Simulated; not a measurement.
# BaThO3 (Pm-3m): a soft mode frozen in

Which phase does BaThO3 (Pm-3m) fall into along its unstable mode, and how much energy does it gain?

Main program and level: unnamed code; DFT PBEsol, scalar-relativistic, plane waves, PAW.

The database entry behind the starting cell is an old determination (1934), so it need not match the best structure at ambient conditions.

### Step 1. Set-up

The structure is cubic, space group Pm-3m (No. 221). Conventional cell: a = 4.480 Å, b = 4.480 Å, c = 4.480 Å, α = 90.00°, β = 90.00°, γ = 90.00°. Ba has 12 O at 3.17 Å nearest. Th has 6 O at 2.24 Å nearest. Nearest to O lie 2 Th at 2.24 Å and 4 Ba at 3.17 Å. Farther neighbours and most contacts between anions are not listed.

### Step 2. Response at finite wavevector

Stability and thermal properties need the whole zone. Linear response on a 4×4×4 q mesh gives force constants as far as a supercell of that size would, and the tensors from the zone-centre run are typed in so that the long-range dipole term is interpolated apart.

Contents of input.yaml:

```yaml
crystal:
  lattice:
    - [4.48, 0.0, 0.0]
    - [0.0, 4.48, 0.0]
    - [0.0, 0.0, 4.48]
  atoms:
    - { symbol: Ba, position: [0.0, 0.0, 0.0] }
    - { symbol: Th, position: [0.5, 0.5, 0.5] }
    - { symbol: O, position: [0.5, 0.5, 0.0] }
    - { symbol: O, position: [0.0, 0.5, 0.5] }
    - { symbol: O, position: [0.5, 0.0, 0.5] }
kpoints:
  mp_grid: { grid: [8, 8, 8] }
hamiltonian:
  xc: pbesol
scf:
  occupations: { method: fixed }
output:
  eigenvalues: true
phonons:
  method: dfpt
  qmesh: [4, 4, 4]
  temperatures: { t_max: 400, t_step: 50 }
  qpath:
    path:
      - [[0.0, 0.0, 0.0], [0.0, 0.5, 0.0], [0.5, 0.5, 0.0], [0.0, 0.0, 0.0], [0.5, 0.5, 0.5], [0.0, 0.5, 0.0]]
      - [[0.5, 0.5, 0.5], [0.5, 0.5, 0.0]]
    npoints: 10
  non_analytic_term:
    high_frequency_dielectric_tensor: [[4.4035, 0.0, 0.0], [0.0, 4.4035, 0.0], [0.0, 0.0, 4.4035]]
    born_effective_charges:
      - { species: Ba, tensor: [[2.7732, 0.0, 0.0], [0.0, 2.7732, 0.0], [0.0, 0.0, 2.7732]] }
      - { species: Th, tensor: [[5.0264, 0.0, 0.0], [0.0, 5.0264, 0.0], [0.0, 0.0, 5.0264]] }
      - { species: O, tensor: [[-1.5887, 0.0, 0.0], [0.0, -1.5887, 0.0], [0.0, 0.0, -4.6221]] }
      - { species: O, tensor: [[-4.6221, 0.0, 0.0], [0.0, -1.5887, 0.0], [0.0, 0.0, -1.5887]] }
      - { species: O, tensor: [[-1.5887, 0.0, 0.0], [0.0, -4.6221, 0.0], [0.0, 0.0, -1.5887]] }
    source: "zone-centre run at this cell"
```

Launch:

```
dft run input.yaml --threads 8 --pin off --max-ram 16384MiB --backend cpu --events-out ev --progress --plain --runs-dir out
```

Numbers of over 12 decimals in the logs are rounded to 6 here.

The log of the run:

```text
Engine: dft, aarch64-unknown-linux-gnu
Pseudopotentials: kind: paw
Pseudopotential: Ba, paw, valence charge 10, recommended cutoff 420 eV (normal), Ba.paw
Pseudopotential: Th, paw, valence charge 12, recommended cutoff 420 eV (normal), Th.paw
Pseudopotential: O, paw, valence charge 6, recommended cutoff 420 eV (normal), O.paw
Functional definition: PBEsol
  exchange = pbesol_x
  correlation = pbesol_c
Crystal: 5 atoms, lattice volume = 89.915 Å³
Basis set: ecut = 420 eV, 1791 PW (Γ), exchange–correlation on 60×60×60 points (8 copies of the dense FFT grid, shifted against one another)
Bands: 25, of which v1, the nominal top of the filled ones, is band 20 counted from 1 (19 counted from 0)
Symmetry: 48 space group operations
k-points: 35 of 512
Non-local potential: Ba, projectors of the file, l = 0: 3, l = 1: 2, l = 2: 2, l = 3: 2
Non-local potential: Th, projectors of the file, l = 0: 3, l = 1: 2, l = 2: 2, l = 3: 3
Non-local potential: O, projectors of the file, l = 0: 2, l = 1: 2, l = 2: 1
PAW form: soft (Blöchl's): semilocal exchange-correlation on the pseudo side does not see the compensation charge
PAW frozen core: Ba, regenerated for the run's functional, and the local potential with it (the file was generated under x = pbe(κ = 0.804, μ = 0.219515), c = pbe(β = 0.066725))
PAW frozen core: Th, regenerated for the run's functional, and the local potential with it (the file was generated under x = pbe(κ = 0.804, μ = 0.219515), c = pbe(β = 0.066725))
PAW frozen core: O, regenerated for the run's functional, and the local potential with it (the file was generated under x = pbe(κ = 0.804, μ = 0.219515), c = pbe(β = 0.066725))
PAW one-centre angular grid: Ba, 194 points (default); XC on 64 Gauss nodes
PAW one-centre angular grid: Th, 590 points (default); XC on 64 Gauss nodes
PAW one-centre angular grid: O, 110 points (default); XC on 64 Gauss nodes
Initial density: superposition of atomic densities (neutral atoms: chi_scale 0, normalization atom), corrected by the library's trained network
Initial wavefunctions: pseudopotential atomic-orbital guess
Functional: x = pbesol(κ = 0.804, μ = 0.123457), c = pbesol(β = 0.046)
SCF iter   1: F=—  HF=-20610.060581 eV  |F-HF|=—  |Δ(HF+E_count)|=         —  Δρ=1.58e-2  dr2=2.01e-1  ethr=1.77e-3  ⟨swp⟩=5.3  Hψ=3984  notcnv=0  defer=69
preconditioner: auto → Resta (q_TF=auto, 2.384 Å⁻¹)  ε∞=4.4  [insulator: Δε(μ)=2.664 eV  Ē_g=12.828 eV  n_scr=18 (ndim 8)  ℏωp=23.5 eV  f_vac=0.001  ε∞_Penn≈4.4]
SCF iter   2: F=—  HF=-20610.017630 eV  |F-HF|=—  |Δ(HF+E_count)|=   4.30e-2  Δρ=5.44e-3  dr2=1.84e-2  ethr=5.03e-4  ⟨swp⟩=2.5  Hψ=1765  notcnv=0  defer=92
SCF iter   3: F=—  HF=-20610.013556 eV  |F-HF|=—  |Δ(HF+E_count)|=   4.07e-3  Δρ=1.11e-3  dr2=1.10e-3  ethr=4.60e-5  ⟨swp⟩=2.5  Hψ=1328  notcnv=0  defer=99
SCF iter   4: F=—  HF=-20610.013446 eV  |F-HF|=—  |Δ(HF+E_count)|=   1.10e-4  Δρ=1.75e-4  dr2=1.34e-5  ethr=2.74e-6  ⟨swp⟩=2.9  Hψ=1655  notcnv=0  defer=99
SCF iter   5: F=—  HF=-20610.013448 eV  |F-HF|=—  |Δ(HF+E_count)|=   2.75e-6  Δρ=5.34e-5  dr2=3.51e-6  ethr=3.35e-8  ⟨swp⟩=2.0  Hψ=1540  notcnv=0  defer=94
SCF iter   6: F=—  HF=-20610.013446 eV  |F-HF|=—  |Δ(HF+E_count)|=   1.97e-6  Δρ=1.26e-5  dr2=2.27e-7  ethr=8.76e-9  ⟨swp⟩=2.1  Hψ=1185  notcnv=0  defer=59
SCF iter   7: F=—  HF=-20610.013446 eV  |F-HF|=—  |Δ(HF+E_count)|=  6.66e-10  Δρ=1.71e-6  dr2=5.26e-9  ethr=5.67e-10  ⟨swp⟩=2.5  Hψ=1488  notcnv=0  defer=59
SCF iter   8: F=—  HF=-20610.013446 eV  |F-HF|=—  |Δ(HF+E_count)|=  7.28e-11  Δρ=3.03e-7  dr2=7.38e-11  ethr=1.32e-11  ⟨swp⟩=2.0  Hψ=1441  notcnv=0  defer=59
SCF iter   9: F=-20610.013446 eV  HF=-20610.013446 eV  |F-HF|=1.09e-11  |Δ(HF+E_count)|=  1.46e-11  Δρ=4.52e-8  dr2=1.77e-12  ethr=1.00e-12  ⟨swp⟩=14.5  Hψ=6493  notcnv=0
SCF 1 converged in 9 iterations: F = -20610.013446 eV  dr2 = 1.77e-12
  greatest PAW one-centre occupation: 0.981 electrons in one spin orbital (limit 2), on the Th atom at site 1 (counted from 0), in its partial waves of l = 0
NSCF: frozen V_eff on 35 k-points
NSCF: frozen V_eff on 125 k-points
DFPT response loops at q = (0, 0, 0) (fractional): preconditioner auto → none (the input reference at scf.mixing.eps_inf says where Resta's filter doesn't serve); β = 0.50; Broyden in place of MSR1
NSCF: frozen V_eff on 400 k-points
DFPT response loops at q = (0, 0, 0.25) (fractional): preconditioner auto → Resta (q_TF=auto, 2.384 Å⁻¹)  ε∞=4.5 (no band partly filled); β = 1.00, the filter's whole step (`scf.mixing.beta` (0.50) is not read by the response loops at its default; to damp them type it under 1.00, their step now; it binds the ground state too); Broyden in place of MSR1
NSCF: frozen V_eff on 250 k-points
DFPT response loops at q = (0, 0, -0.5) (fractional): mixed as the last ones told, above
NSCF: frozen V_eff on 640 k-points
DFPT response loops at q = (0, 0.25, 0.25) (fractional): mixed as the last ones told, above
NSCF: frozen V_eff on 400 k-points
DFPT response loops at q = (0, 0.25, -0.5) (fractional): mixed as the last ones told, above
NSCF: frozen V_eff on 250 k-points
DFPT response loops at q = (0, -0.5, -0.5) (fractional): mixed as the last ones told, above
NSCF: frozen V_eff on 1024 k-points
DFPT response loops at q = (0.25, 0.25, 0.25) (fractional): mixed as the last ones told, above
NSCF: frozen V_eff on 640 k-points
DFPT response loops at q = (0.25, 0.25, -0.5) (fractional): mixed as the last ones told, above
NSCF: frozen V_eff on 400 k-points
DFPT response loops at q = (0.25, -0.5, -0.5) (fractional): mixed as the last ones told, above
NSCF: frozen V_eff on 250 k-points
DFPT response loops at q = (-0.5, -0.5, -0.5) (fractional): mixed as the last ones told, above
SCF converged after 9 iterations
Free energy (F): -20610.013446 eV
Harris-Foulkes:  -20610.013446 eV  (|F-HF|=1.09e-11)
Internal energy: -20610.013446 eV  (E = F + TS)
E sigma→0 (E₀):  -20610.013446 eV
Fermi energy:    10.170502 eV
--- Per-component energies (eV) ---
  E_band       = -20.509732
  E_kinetic    = 928.731737
  E_local      = -1749.453036  (includes V_loc(G=0)·N_el)
  E_nonlocal   = 364.812600
  E_hartree    = 613.512172
  E_xc         = -776.307577
  E_vxc        = -599.978630  (∫ρ·V_xc dr)
  E_paw        = -17471.502492  (= ΣΔE_a)
  E_vpaw       = -191.654002  (= ΣTr[D̂ρ^β])
  E_aug_tail   = 0.007285  (compensation charges beyond the density's cutoff)
  E_ewald      = -2520.208761
  E_core_change = 0.394625  (= ΣΔE_core)
  E_smearing   = -0.000000  (= −TS)
  E_closure    = 0.000000  (closes the sum)
  Σ components = -20610.013446   (vs F -20610.013446, Δ=0.00e0)
--- Band table (eV; the first three rows and the last of 35) ---
  k-point 0: bands = [... 16 lower, 8.0248, 10.1705, 10.1705, 10.1705, 13.0752, 13.0752, 13.2114, 13.5609, ... 1 higher]
  k-point 1: bands = [... 16 lower, 7.9830, 9.7310, 10.1313, 10.1313, 13.2685, 13.2764, 13.5371, 13.6314, ... 1 higher]
  k-point 2: bands = [... 16 lower, 7.8720, 8.7135, 10.0483, 10.0483, 13.7414, 13.7731, 13.8364, 14.4184, ... 1 higher]
  k-point 34: bands = [... 16 lower, 7.1840, 8.9978, 8.9978, 8.9978, 13.9485, 13.9485, 13.9485, 14.9910, ... 1 higher]
--- Phonons (Γ-DFPT): 4 representative perturbations + reference (Σ response iterations 12) ---
  ASR residual: 3.230e-5 → 0.000e0 eV/Å²; symmetrization residual: 2.222e-6 eV/Å²
  ASR residual per site (eV/Å²): 1.57e-5 1.17e-5 3.23e-5 3.23e-5 3.23e-5
  Γ frequencies (cm⁻¹): -132.75 -132.75 -132.75 -117.83 -117.83 -117.83 0.00 0.00 0.00 119.38 119.38 119.38 536.63 536.63 536.63
--- Phonons (arbitrary-q DFPT): 10 irreducible q on the 4×4×4 mesh ---
  q = [0.0000, 0.0000, 0.0000] (star 1, of the zone-centre solve; hermiticity 2.66e-7, symmetrization 1.10e-13): -132.75 -132.75 -132.75 -117.83 -117.83 -117.83 -0.00 -0.00 0.00 119.38 119.38 119.38 536.63 536.63 536.63
  q = [0.0000, 0.0000, 0.2500] (star 6, 9 solved perturbations in 1560 linear systems a pass and spin channel, the states on 200 of 512 k-point pairs; hermiticity 1.25e-7, symmetrization 6.62e-14): -116.14 -116.14 -93.12 -93.12 -92.75 46.03 46.03 79.68 106.25 114.06 114.06 209.43 537.08 537.08 706.53
  q = [0.0000, 0.0000, -0.5000] (star 3, 9 solved perturbations in 975 linear systems a pass and spin channel, the states on 125 of 512 k-point pairs; hermiticity 1.12e-7, symmetrization 4.42e-11): -93.06 -93.06 -81.08 -81.08 -60.55 81.94 81.94 97.00 106.34 106.34 126.62 250.44 537.48 537.48 720.54
  q = [0.0000, 0.2500, 0.2500] (star 12, 9 solved perturbations in 2460 linear systems a pass and spin channel, the states on 320 of 512 k-point pairs; hermiticity 1.46e-7, symmetrization 8.89e-15): -160.69 -122.66 -93.10 -68.55 -54.13 52.06 75.46 94.31 108.66 144.47 168.45 235.77 536.96 537.43 736.29
  q = [0.0000, 0.2500, -0.5000] (star 12, 15 solved perturbations on 200 of 512 k-point pairs; hermiticity 1.13e-7, symmetrization 4.65e-11): -171.01 -111.61 -95.75 -57.05 -32.76 83.23 89.30 99.42 102.43 168.60 194.24 262.12 536.30 537.74 754.22
  q = [0.0000, -0.5000, -0.5000] (star 3, 9 solved perturbations in 975 linear systems a pass and spin channel, the states on 125 of 512 k-point pairs; hermiticity 1.55e-7, symmetrization 5.37e-11): -198.25 -124.44 -124.44 35.02 77.67 85.30 85.30 104.16 104.16 210.67 210.67 277.03 534.28 537.96 778.08
  q = [0.2500, 0.2500, 0.2500] (star 8, 4 solved perturbations in 1376 linear systems a pass and spin channel, the states on 512 of 512 k-point pairs; hermiticity 6.47e-8, symmetrization 4.80e-14): -166.33 -154.31 -154.31 -57.23 -57.23 51.21 138.12 138.12 139.71 181.96 181.96 241.07 535.74 535.74 761.41
  q = [0.2500, 0.2500, -0.5000] (star 12, 9 solved perturbations in 2460 linear systems a pass and spin channel, the states on 320 of 512 k-point pairs; hermiticity 4.89e-8, symmetrization 4.75e-11): -178.73 -167.13 -154.58 -59.98 -57.16 35.30 136.90 145.99 182.77 193.42 205.46 256.71 534.51 534.53 778.84
  q = [0.2500, -0.5000, -0.5000] (star 6, 9 solved perturbations in 1560 linear systems a pass and spin channel, the states on 200 of 512 k-point pairs; hermiticity 4.63e-8, symmetrization 5.34e-11): -203.28 -176.37 -176.37 -56.85 -56.85 -22.47 146.06 181.67 181.67 222.40 222.40 260.38 531.39 532.97 797.56
  q = [-0.5000, -0.5000, -0.5000] (star 1, 4 solved perturbations in 350 linear systems a pass and spin channel, the states on 125 of 512 k-point pairs; hermiticity 6.40e-8, symmetrization 5.31e-11): -208.30 -208.30 -208.30 -57.32 -57.32 -57.32 190.31 190.31 190.31 243.27 243.27 243.27 528.46 528.46 813.22
  sum rule: each row above includes the acoustic sum rule's correction from the zone centre's row sums; it moved no ω² by more than (0.74 cm⁻¹)²
  mesh force constants: q→R imaginary residual 1.12e-18; ASR residual 3.230e-5 → 0.000e0 eV/Å²; symmetrization residual 3.197e-14 eV/Å²
  interpolated dispersion: 63 rows × 15 modes
  density of states and harmonic sums: on the 16×16×16 q-mesh, interpolated from the force constants of a 4×4×4 supercell (with the dipole–dipole term of supplied tensors)
  largest difference from the sums on the solved wave vectors: F 8.19e-3 eV, S 2.97e-5 and C_V 8.69e-6 eV/K
  zero-point energy: 0.176013 eV/cell   skipped modes (ω ≤ 0): 826, of them read as no rigid motion or as one in doubt: 823 (4.974e0 modes/cell left out, lowest -208.30 cm⁻¹)   left out of the sums: 3.32e-1 of the cell's modes: C_V's classical limit lies that fraction below 3 k_B per atom; for a crystal, a wire or a layer, F and S can be off by more, and a phonons.interpolated_qmesh denser along its periods is the remedy for the sampling
```

Elapsed: 8.9 min, on 8 threads of Arm Neoverse V1, shared host; peak memory 3 GiB.

The column dr2 measures how far the density is from self-consistency, as an energy; F and HF (Harris–Foulkes) agree once it is small.

This step gave:

- gap on the k-mesh: 2.905 eV
- volume per atom: 17.98 Å³
- sum-rule residual before enforcement: 3.23e-5 eV/Å²
- lowest frequency on the path: -208.3 cm⁻¹
- point group: m-3m
- highest frequency on the path or at a solved wavevector: 813.2 cm⁻¹
- highest optical mode at the zone centre (no LO-TO term): 536.6 cm⁻¹
- lowest optical zone-centre mode: -132.8 cm⁻¹
- lowest mode on the q mesh (acoustic modes at Γ apart): -208.3 cm⁻¹

Frequencies (cm⁻¹) solved at each irreducible wavevector; negative means imaginary. Frequencies by wavevector, by row:

| q in reciprocal lattice units | star | mode 1 | mode 2 | mode 3 | mode 4 | mode 13 | mode 14 | mode 15 |
| --- | --- | --- | --- | --- | --- | --- | --- | --- |
| 0 0 0 | 1 | -132.8 | -132.8 | -132.8 | -117.8 | 536.6 | 536.6 | 536.6 |
| 0 0 0.25 | 6 | -116.1 | -116.1 | -93.1 | -93.1 | 537.1 | 537.1 | 706.5 |
| 0 0 -0.5 | 3 | -93.1 | -93.1 | -81.1 | -81.1 | 537.5 | 537.5 | 720.5 |
| 0 0.25 0.25 | 12 | -160.7 | -122.7 | -93.1 | -68.5 | 537 | 537.4 | 736.3 |
| 0 0.25 -0.5 | 12 | -171 | -111.6 | -95.8 | -57 | 536.3 | 537.7 | 754.2 |
| 0 -0.5 -0.5 | 3 | -198.2 | -124.4 | -124.4 | 35 | 534.3 | 538 | 778.1 |
| 0.25 0.25 0.25 | 8 | -166.3 | -154.3 | -154.3 | -57.2 | 535.7 | 535.7 | 761.4 |
| 0.25 0.25 -0.5 | 12 | -178.7 | -167.1 | -154.6 | -60 | 534.5 | 534.5 | 778.8 |
| 0.25 -0.5 -0.5 | 6 | -203.3 | -176.4 | -176.4 | -56.9 | 531.4 | 533 | 797.6 |
| -0.5 -0.5 -0.5 | 1 | -208.3 | -208.3 | -208.3 | -57.3 | 528.5 | 528.5 | 813.2 |

Interpolated from a 4×4×4 q mesh, with the LO-TO term (at Γ the limit along the path; where Γ stands inside the path, tables give the limit on arrival). Phonon branches along the path, in cm⁻¹:

| point | branch 1 | branch 2 | branch 3 | branch 4 | branch 12 | branch 13 | branch 14 | branch 15 |
| --- | --- | --- | --- | --- | --- | --- | --- | --- |
| Γ | -133 | -133 | -118 | -118 | 157 | 537 | 537 | 692 |
| halfway | -116 | -116 | -93 | -93 | 209 | 537 | 537 | 706 |
| X | -93 | -93 | -81 | -81 | 250 | 538 | 538 | 720 |
| halfway | -171 | -112 | -96 | -57 | 262 | 536 | 538 | 754 |
| M | -198 | -124 | -124 | 35 | 277 | 534 | 538 | 778 |
| halfway | -161 | -123 | -93 | -68 | 236 | 537 | 537 | 736 |
| Γ | -133 | -133 | -118 | -118 | 157 | 537 | 537 | 692 |
| halfway | -166 | -154 | -154 | -57 | 241 | 536 | 536 | 761 |
| R | -208 | -208 | -208 | -57 | 243 | 528 | 528 | 813 |
| halfway | -179 | -167 | -155 | -60 | 257 | 534 | 534 | 779 |
| X | -93 | -93 | -81 | -81 | 250 | 538 | 538 | 720 |
| jump to R | -208 | -208 | -208 | -57 | 243 | 528 | 528 | 813 |
| halfway | -203 | -176 | -176 | -57 | 260 | 531 | 533 | 798 |
| M | -198 | -124 | -124 | 35 | 277 | 534 | 538 | 778 |

Symmetry leaves 10 wavevectors to solve. The lowest mode among them, the acoustic zeros apart, lies at q = (-0.5, -0.5, -0.5) and is imaginary, 208.3i cm⁻¹, so the energy falls along it.

### Step 3. The mode frozen in, largest atomic shift 0 Å

The mode followed lies at q = (-0.5, -0.5, -0.5) with frequency 208.3i cm⁻¹ and is 3-fold degenerate, the softest among the wavevectors solved. At small amplitude the distorted cell has space group no. 74 by a symmetry search on the positions. The undistorted cell that holds it gives the zero of energy on the same k mesh.

System of this step: BaThO3. It takes space group Pm-3m (No. 221, cubic). Conventional cell: a = 4.480 Å, b = 4.480 Å, c = 4.480 Å, α = 90.00°, β = 90.00°, γ = 90.00°. Ba has 12 O at 3.17 Å nearest. Th has 6 O at 2.24 Å nearest. O has 2 Th at 2.24 Å and 4 Ba at 3.17 Å nearest. Farther neighbours and most contacts between anions are not listed.

Contents of input.yaml:

```yaml
crystal:
  lattice:
    - [4.48, 4.48, 0.0]
    - [4.48, 0.0, 4.48]
    - [4.48, 0.0, -4.48]
  atoms:
    - { symbol: Ba, position: [0.0, 0.0, 0.0] }
    - { symbol: Ba, position: [0.0, 0.5, 0.5] }
    - { symbol: Th, position: [0.5, 0.25, 0.75] }
    - { symbol: Th, position: [0.5, 0.75, 0.25] }
    - { symbol: O, position: [0.5, 0.0, 0.0] }
    - { symbol: O, position: [0.5, 0.5, 0.5] }
    - { symbol: O, position: [0.5, 0.0, 0.5] }
    - { symbol: O, position: [0.5, 0.5, 0.0] }
    - { symbol: O, position: [0.0, 0.5, 0.0] }
    - { symbol: O, position: [0.0, 0.0, 0.5] }
kpoints:
  mp_grid: { grid: [6, 6, 6] }
hamiltonian:
  xc: pbesol
scf:
  occupations: { method: gaussian, width: 0.02 }
output:
  forces: true
  stress: true
  eigenvalues: true
```

The log of the run:

```text
[...]
Crystal: 10 atoms, lattice volume = 179.831 Å³
Basis set: ecut = 420 eV, 3527 PW (Γ), exchange–correlation on 90×90×90 points (8 copies of the dense FFT grid, shifted against one another)
Bands: 50, of which v1, the nominal top of the filled ones, is band 40 counted from 1 (39 counted from 0)
Symmetry: 96 space group operations
[...]
k-points: 16 of 216
[...]
k-point 0: bands = [... 36 lower, 8.9978, 10.1706, 10.1706, 10.1706, 13.0752, 13.0752, 13.2115, 13.5610, ... 5 higher]
  k-point 1: bands = [... 36 lower, 8.9141, 9.9243, 9.9243, 9.9512, 13.3100, 13.3100, 13.5692, 13.8176, ... 5 higher]
  k-point 2: bands = [... 36 lower, 8.6987, 9.2907, 9.2907, 9.3730, 13.7501, 13.7501, 14.1021, 14.3894, ... 5 higher]
  k-point 15: bands = [... 36 lower, 8.8246, 9.1818, 9.8327, 9.9024, 14.6411, 14.6428, 14.6748, 14.8849, ... 5 higher]
[key lines of the parts left out:]
SCF converged after 6 iterations
Free energy (F): -41220.026628 eV
Fermi energy:    11.622923 eV
P = ⅓ Tr σ = 5.4575 GPa (54.575 kbar)
```

The job ended after 1.9 s (8 threads; peak memory 0.75 GiB).

This step gave:

```yaml
pressure: 5.457 GPa
energy_from_the_undistorted_cell: 0 meV/atom
```

At this level the gap is 2.90 eV on the k-mesh of the self-consistent run, which can miss the band edges.

[end of part 1 of 3]

[Logs are printed without paths, hosts, clocks, repeated set-up lines and the standing remarks that a program may print on its own settings, such as how far it seeks lower states.]

[Hosts, paths, dates, database ids (printed as entryN), source tags and the programs' standing remarks are cut or masked in the printed files.]
